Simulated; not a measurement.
# ThTe (Pm-3m): ballistic conductance

Aim: how many channels does ThTe (Pm-3m) offer at the Fermi level, and how does that depend on direction?

Calculated with an electronic-structure code; plane-wave DFT, LDA, PAW files; ballistic transport by layer matching (Landauer), zero bias.

**1. The starting structure**

Symmetry: Pm-3m, No. 221, cubic system. Conventional cell: a = 3.867 Å, b = 3.867 Å, c = 3.867 Å, α = 90.00°, β = 90.00°, γ = 90.00°. Nearest to Th lie 8 Te at 3.35 Å. Te has 8 Th at 3.35 Å nearest. Farther neighbours and most contacts between anions are not listed.

**2. Ground state**

A single point of the primitive cell comes first: the pressure and the density of states show where the cell and the Fermi level stand, and the states by energy give velocity sums over the whole Fermi surface.

File input.yaml:

```yaml
crystal:
  lattice:
    - [3.86693004, 0.0, 0.0]
    - [0.0, 3.86693004, 0.0]
    - [0.0, 0.0, 3.86693004]
  atoms:
    - { symbol: Th, position: [0.5, 0.5, 0.5] }
    - { symbol: Te, position: [0.0, 0.0, 0.0] }
hamiltonian:
  xc: lda
scf:
  occupations: { method: methfessel_paxton, width: 0.1 }
kpoints:
  mp_grid: { grid: [11, 11, 11] }
output:
  states_by_energy: { minimum_broadening: 0.025 }
  dos: { projected: false, e_range: [-8, 6], de: 0.05 }
  forces: true
  stress: true
```

On the command line:

```
> dft run input.yaml --threads 4 --pin off --max-ram 8192MiB --backend cpu --events-out ev --progress --plain --runs-dir out
```

Numbers of over 12 decimals in the logs are rounded to 6 here.

Output:

```text
Engine: dft, x86_64-unknown-linux-gnu
Pseudopotentials: kind: paw
Pseudopotential: Th, paw, valence charge 12, recommended cutoff 420 eV (normal), Th.paw
Pseudopotential: Te, paw, valence charge 16, recommended cutoff 420 eV (normal), Te.paw
Functional definition: SPW92
  exchange = slater_x
  correlation = pw_c
Crystal: 2 atoms, lattice volume = 57.823 Å³
Basis set: ecut = 420 eV, 1141 PW (Γ)
Bands: 18, of which v1, the nominal top of the filled ones, is band 14 counted from 1 (13 counted from 0)
Symmetry: 48 space group operations
Space group: Pm-3m (ITA 221), of the structure as read, at distance tolerance 3.9e-5 Å
k-points: 56 of 1331
Non-local potential: Th, projectors of the file, l = 0: 3, l = 1: 2, l = 2: 2, l = 3: 3
Non-local potential: Te, projectors of the file, l = 0: 2, l = 1: 2, l = 2: 2, l = 3: 2
PAW form: soft (Blöchl's): semilocal exchange-correlation on the pseudo side does not see the compensation charge
PAW frozen core: Th, regenerated for the run's functional, and the local potential with it (the file was generated under x = pbe(κ = 0.804, μ = 0.219515), c = pbe(β = 0.066725))
PAW frozen core: Te, regenerated for the run's functional, and the local potential with it (the file was generated under x = pbe(κ = 0.804, μ = 0.219515), c = pbe(β = 0.066725))
PAW one-centre angular grid: Th, 590 points (default); XC on 64 Gauss nodes
PAW one-centre angular grid: Te, 590 points (default); XC on 64 Gauss nodes
Initial density: superposition of atomic densities (neutral atoms: chi_scale 0, normalization atom), corrected by the library's trained network
Initial wavefunctions: pseudopotential atomic-orbital guess
Functional: x = slater, c = lda
SCF iter   1: F=—  HF=-19701.824042 eV  |F-HF|=—  |Δ(HF+E_count)|=         —  Δρ=5.99e-3  dr2=1.16e-2  ethr=1.77e-3  ⟨swp⟩=5.3  Hψ=4547  notcnv=0
preconditioner: auto → Kerker (q_TF=auto, 2.418 Å⁻¹)  [metal: Δε(μ)=0.036 eV  Ē_g=10.933 eV  σ=0.100 eV  W_gap=0.30  n_scr=18 (ndim 8)  ℏωp=19.5 eV  f_vac=0.000  D(μ)=1.60/eV (n_scr^D=6)]
SCF iter   2: F=—  HF=-19701.821360 eV  |F-HF|=—  |Δ(HF+E_count)|=   2.68e-3  S|Δr|=    0.00e0  Δρ=3.53e-3  dr2=4.29e-3  ethr=4.13e-5  ⟨swp⟩=1.7  Hψ=1678  notcnv=0
SCF iter   3: F=—  HF=-19701.820455 eV  |F-HF|=—  |Δ(HF+E_count)|=   9.05e-4  S|Δr|=    0.00e0  Δρ=4.90e-4  dr2=1.58e-4  ethr=1.53e-5  ⟨swp⟩=2.7  Hψ=1792  notcnv=0
SCF iter   4: F=—  HF=-19701.820428 eV  |F-HF|=—  |Δ(HF+E_count)|=   2.70e-5  S|Δr|=    0.00e0  Δρ=1.46e-4  dr2=9.59e-6  ethr=5.63e-7  ⟨swp⟩=2.0  Hψ=1734  notcnv=0
SCF iter   5: F=—  HF=-19701.820422 eV  |F-HF|=—  |Δ(HF+E_count)|=   6.10e-6  S|Δr|=    0.00e0  Δρ=5.87e-5  dr2=1.49e-6  ethr=3.43e-8  ⟨swp⟩=2.0  Hψ=1776  notcnv=0
SCF iter   6: F=—  HF=-19701.820420 eV  |F-HF|=—  |Δ(HF+E_count)|=   1.38e-6  S|Δr|=    0.00e0  Δρ=1.82e-5  dr2=1.48e-7  ethr=5.32e-9  ⟨swp⟩=2.0  Hψ=1676  notcnv=0
SCF iter   7: F=-19701.820420 eV  HF=-19701.820420 eV  |F-HF|=4.02e-9  |Δ(HF+E_count)|=   9.99e-8  S|Δr|=    0.00e0  Δρ=3.21e-6  dr2=4.87e-9  ethr=3.57e-10  ⟨swp⟩=6.2  Hψ=4616  notcnv=0
SCF 1 converged in 7 iterations: F = -19701.820420 eV  dr2 = 4.87e-9
  greatest PAW one-centre occupation: 0.999 electrons in one spin orbital (limit 2), on the Te atom at site 1 (counted from 0), in its partial waves of l = 2
NSCF: frozen V_eff on 8 k-points
SCF converged after 7 iterations
Stability not checked: this state was not tested for a lower state beside it, because cold or Methfessel-Paxton smearing, or corrected tetrahedra, fill the levels in a way that the test cannot read (fill_not_monotonic; see scf.lower_state_search)
Free energy (F): -19701.820420 eV
Harris-Foulkes:  -19701.820420 eV  (|F-HF|=4.02e-9)
Internal energy: -19701.819411 eV  (E = F + TS)
E sigma→0 (E₀):  -19701.820168 eV
Entropy (-TS):   -0.001010 eV (-0.505 meV/atom)
Fermi energy:    14.944414 eV
--- Per-component energies (eV) ---
  E_band       = -195.686683
  E_kinetic    = 407.847317
  E_local      = -1395.088302  (includes V_loc(G=0)·N_el)
  E_nonlocal   = -143.651414
  E_hartree    = 826.526142
  E_xc         = -511.156902
  E_vxc        = -285.254254  (∫ρ·V_xc dr)
  E_paw        = -16200.755419  (= ΣΔE_a)
  E_vpaw       = -432.589983  (= ΣTr[D̂ρ^β])
  E_aug_tail   = -0.000198  (compensation charges beyond the density's cutoff)
  E_ewald      = -2686.460174
  E_core_change = 0.919540  (= ΣΔE_core)
  E_smearing   = -0.001010  (= −TS)
  E_closure    = 0.000000  (closes the sum)
  Σ components = -19701.820420   (vs F -19701.820420, Δ=0.00e0)
--- Forces (eV/Å), atoms counted from 1 ---
  atom   1  Th     0.00000000    -0.00000000     0.00000000
  atom   2  Te     0.00000000    -0.00000000    -0.00000000
  max |Σ_I F_I| component: 5.00e-30 eV/Å
--- Stress (GPa, compression-positive) ---
       -5.784414       0.000000       0.000000
       -0.000000      -5.784414       0.000000
        0.000000       0.000000      -5.784414
  P = ⅓ Tr σ = -5.7844 GPa (-57.844 kbar)
--- Band table (eV; the first three rows and the last of 56) ---
  k-point 0: bands = [... 10 lower, 12.8568, 12.8568, 12.8568, 12.8981, 12.8981, 16.1010, 16.1051, 16.1051]
  k-point 1: bands = [... 10 lower, 12.0359, 12.7889, 12.7889, 12.9473, 13.4205, 16.0554, 16.0951, 16.0951]
  k-point 2: bands = [... 10 lower, 10.9388, 12.6059, 12.6059, 13.0905, 14.0692, 15.9075, 16.0811, 16.0811]
  k-point 55: bands = [... 10 lower, 9.2288, 9.2288, 9.3658, 16.1589, 16.1836, 16.1836, 16.7395, 16.7502]
```

Run time: 18 s. Hardware: 4 threads of Intel Xeon Platinum 8259CL at 2.50GHz (Skylake/Cascade Lake), shared host; peak memory 0.74 GiB.

The column dr2 measures how far the density is from self-consistency, as an energy; F and HF (Harris–Foulkes) agree once it is small.

Numbers from this step:

| Item | Value |
| --- | --- |
| free energy | -19701.8204 eV |
| energy at zero smearing | -19701.8202 eV |
| Fermi energy | 14.94 eV |
| pressure | -5.784 GPa |

Cut short of the highest computed levels, where the bands run out. The density of states by energy, zero at the Fermi level; read off at these points:

```
energy (eV)  density of states (states/eV a cell)
      -6.60                                     0
      -6.40                                0.0290
      -6.20                                 0.192
      -6.00                                 0.304
      -5.80                                 0.428
      -5.60                                 0.855
      -5.40                                  1.28
      -5.20                                  1.98
      -5.00                                  2.91
      -4.80                                  1.96
      -4.60                                  1.51
      -4.40                                  1.27
      -4.20                                  1.41
      -4.00                                  1.56
      -3.80                                  1.49
      -3.60                                  1.43
      -3.40                                  1.48
      -3.20                                  1.39
      -3.00                                  1.47
      -2.80                                  2.54
      -2.70                                  3.81
      -2.60                                  3.18
      -2.40                                 0.908
      -2.20                                 0.323
      -2.00                                0.0422
      -1.80                                0.0899
      -1.60                                 0.290
      -1.40                                 0.545
      -1.20                                 0.919
      -1.00                                  1.40
      -0.80                                  1.97
      -0.70                                  2.57
      -0.60                                  1.87
      -0.40                                  1.46
      -0.20                                  1.06
       0.00                                 0.951
       0.20                                  1.23
       0.40                                  2.96
       0.60                                  3.23
       0.80                                  6.20
```

The pressure of -5.8 GPa shows that this functional would shrink the cell, by an amount that the stiffness sets; the lattice is kept as given.

**3. Current along the normal of (100)**

The cell is set up so that its first two vectors span the (100) plane. A perfect crystal passes every channel, so the count of right-moving states at the Fermi level is the result. The mesh across the current, 20×20, is finer than the density's, because channels open and close sharply across the zone. Energies from -0.27 to 0.27 eV in steps of 0.036 eV cover the slope of the Fermi function at 300 K, so the program can form a conductance.

System of this step: ThTe. It takes space group Pm-3m (No. 221, cubic). The conventional cell has a = 3.867 Å, b = 3.867 Å, c = 3.867 Å, α = 90.00°, β = 90.00°, γ = 90.00°. Nearest to Te lie 8 Th at 3.35 Å. Nearest to Th lie 8 Te at 3.35 Å. built on the (1 0 0) plane. Farther neighbours and most contacts between anions are not listed.

File input.yaml:

```yaml
crystal:
  lattice:
    - [3.86693004, 0.0, 0.0]
    - [0.0, 3.86693004, 0.0]
    - [0.0, 0.0, 3.86693004]
  atoms:
    - { symbol: Te, position: [0.0, 0.0, 0.0] }
    - { symbol: Th, position: [0.5, 0.5, 0.5] }
hamiltonian:
  xc: lda
scf:
  occupations: { method: methfessel_paxton, width: 0.1 }
kpoints:
  mp_grid: { grid: [10, 10, 10] }
output:
  transmission:
    leads: [[0, 0]]
    kmesh: [20, 20]
    e_range: [-0.27, 0.27]
    de: 0.036
```

Output:

```text
[...]
Crystal: 2 atoms, lattice volume = 57.823 Å³
Basis set: ecut = 420 eV, 1141 PW (Γ)
Bands: 18, of which v1, the nominal top of the filled ones, is band 14 counted from 1 (13 counted from 0)
Symmetry: 48 space group operations
[...]
k-points: 56 of 1000
[...]
SCF iter   1: F=—  HF=-19701.835298 eV  |F-HF|=—  |Δ(HF+E_count)|=         —  Δρ=6.28e-3  dr2=1.29e-2  ethr=1.77e-3  ⟨swp⟩=5.3  Hψ=4589  notcnv=0
[...]
SCF iter   6: F=-19701.831438 eV  HF=-19701.831438 eV  |F-HF|=3.90e-8  |Δ(HF+E_count)|=   1.18e-6  S|Δr|=    0.00e0  Δρ=1.16e-5  dr2=6.58e-8  ethr=3.57e-10  ⟨swp⟩=3.4  Hψ=4116  notcnv=0
SCF 1 converged in 6 iterations: F = -19701.831438 eV  dr2 = 6.58e-8
[...]
transmission: 42 of 396 steps passed
transmission: 84 of 396 steps passed
[...]
transmission: 396 of 396 steps passed
SCF converged after 6 iterations
[...]
Free energy (F): -19701.831438 eV
[...]
Internal energy: -19701.831630 eV  (E = F + TS)
E sigma→0 (E₀):  -19701.831486 eV
Entropy (-TS):   0.000193 eV (0.096 meV/atom)
Fermi energy:    14.897561 eV
[...]
--- Band table (eV; the first three rows and the last of 56) ---
  k-point 0: bands = [... 10 lower, 12.8555, 12.8555, 12.8555, 12.9012, 12.9012, 16.1027, 16.1085, 16.1085]
  k-point 1: bands = [... 10 lower, 11.9318, 12.7738, 12.7738, 12.9607, 13.4785, 16.0483, 16.0967, 16.0967]
  k-point 2: bands = [... 10 lower, 10.7155, 12.5590, 12.5590, 13.1326, 14.2271, 15.8699, 16.0839, 16.0839]
  k-point 55: bands = [... 10 lower, 9.1658, 9.1658, 9.1658, 16.2133, 16.2133, 16.2133, 16.7558, 16.7558]
--- Transmission ---
  basis      : 137 plane waves across, 6 finite elements along
  points     : 66, standing for a mesh of 20 x 20
  filling    : by the input's occupations and mesh, since the crystals that have channels conduct as metals do. If one of these is a semiconductor, that mesh has misplaced its level
  energies   : 16 from -0.270000 to 0.270000 eV about the Fermi level, 0.036000 eV apart; the leads are filled to 0.000000 eV, and channels, transmission and decay are at 0.018000 eV
  crystal 0  : Te1Th1, at the sites [0, 0], period 3.8669 Å: whole cells are its period
    offset         : up to 0.0000 Å between an atom of the period and one for which it stands
    filled         : 0.9 meV under the level at which it is neutral
    channels       : 6.250000e-1 a spin
    conductance    : 3.5147e14 S/m² at 300 K; may be off by some 0.0 % by where its bands' edges are placed, 14.1 % from the k-mesh, 0.1 % from the distance to neutral
    slowest decay  : 0.0239 /Å at (0.3000, 0.2000)
```

Elapsed: 84 s, on 4 threads; peak memory 0.52 GiB.

Numbers from this step:

| Item | Value |
| --- | --- |
| free energy | -19701.8314 eV |
| Fermi energy | 14.90 eV |
| cell area | 14.95 Å² |
| ballistic conductance of the lead | 3.51e14 S/m² |
| estimated errors of the lead's conductance | 0, 14.1, 0.1 % (band edges, k-mesh, distance from neutral) |
| lead conductance per cell | 0.6783 G₀ |

Per spin. The open channels, zone mean, lead by energy, zero at the Fermi level:

```
energy (eV)  open channels, zone mean, lead
     -0.270                           0.825
     -0.234                           0.765
     -0.198                           0.755
     -0.162                           0.865
     -0.126                           0.825
     -0.090                           0.765
     -0.054                           0.715
     -0.018                           0.665
      0.018                           0.625
      0.054                           0.645
      0.090                           0.695
      0.126                           0.695
      0.162                           0.735
      0.198                           0.775
      0.234                           0.892
      0.270                           0.953
```

Open channels over k1 and k2. At -0.0180 eV from the Fermi level (the log's summary may quote the solved energy on the other side of it).

Ten even steps from '0' (0.00) to '9' (2.00):
```
55555000000000005555
55555900000000095555
55555900000000095555
55555990000000995555
00999900555550099990
90009095555555909000
00000055555555500000
00000555555555550000
00000555555555550000
00000555555555550000
00000555555555550000
00000555555555550000
00000055555555500000
90009095555555909000
00999900555550099990
55555990000000995555
55555900000000095555
55555900000000095555
55555000000000005555
55555090000000905555
```
Columns: k1 (b1) from -0.5 to 0.45; rows upwards: k2 (b2) from -0.5 to 0.45.

K parallel (0, 0); listed up to 1.5 Å⁻¹. Table of Im kz of the slowest decaying states by energy, zero at the Fermi level:

```
energy (eV)  decay 1 (Å⁻¹)  decay 2 (Å⁻¹)  decay 3 (Å⁻¹)  decay 4 (Å⁻¹)
     -0.270          0.183          0.206          0.578           1.25
     -0.234          0.182          0.203          0.575           1.23
     -0.198          0.182          0.199          0.573           1.22
     -0.162          0.181          0.195          0.570           1.21
     -0.126          0.179          0.189          0.567           1.20
     -0.090          0.178          0.183          0.564           1.19
     -0.054          0.176          0.177          0.561           1.17
     -0.018          0.167          0.176          0.558           1.16
      0.018          0.157          0.175          0.555           1.15
      0.054          0.146          0.173          0.551           1.14
      0.090          0.132          0.172          0.548           1.12
      0.126          0.116          0.170          0.544           1.11
      0.162         0.0950          0.168          0.540           1.10
      0.198         0.0656          0.167          0.536           1.08
      0.234          0.165          0.532           1.07           1.34
      0.270          0.163          0.528           1.06           1.33
```

The program's largest error estimate for it is 14 %, from the k-mesh.

By hand: G/A = G0 N/A = 7.748×10⁻⁵ S × 0.6783 / 14.95×10⁻²⁰ m² = 0.351×10¹⁵ S/m², with N the thermal mean of the channels per spin.

(Continued in part 2 of 3.)

[Logs are printed without paths, hosts, clocks, repeated set-up lines and the standing remarks that a program may print on its own settings, such as how far it seeks lower states.]

[Hosts, paths, dates, database ids (printed as entryN), source tags and the programs' standing remarks are cut or masked in the printed files.]
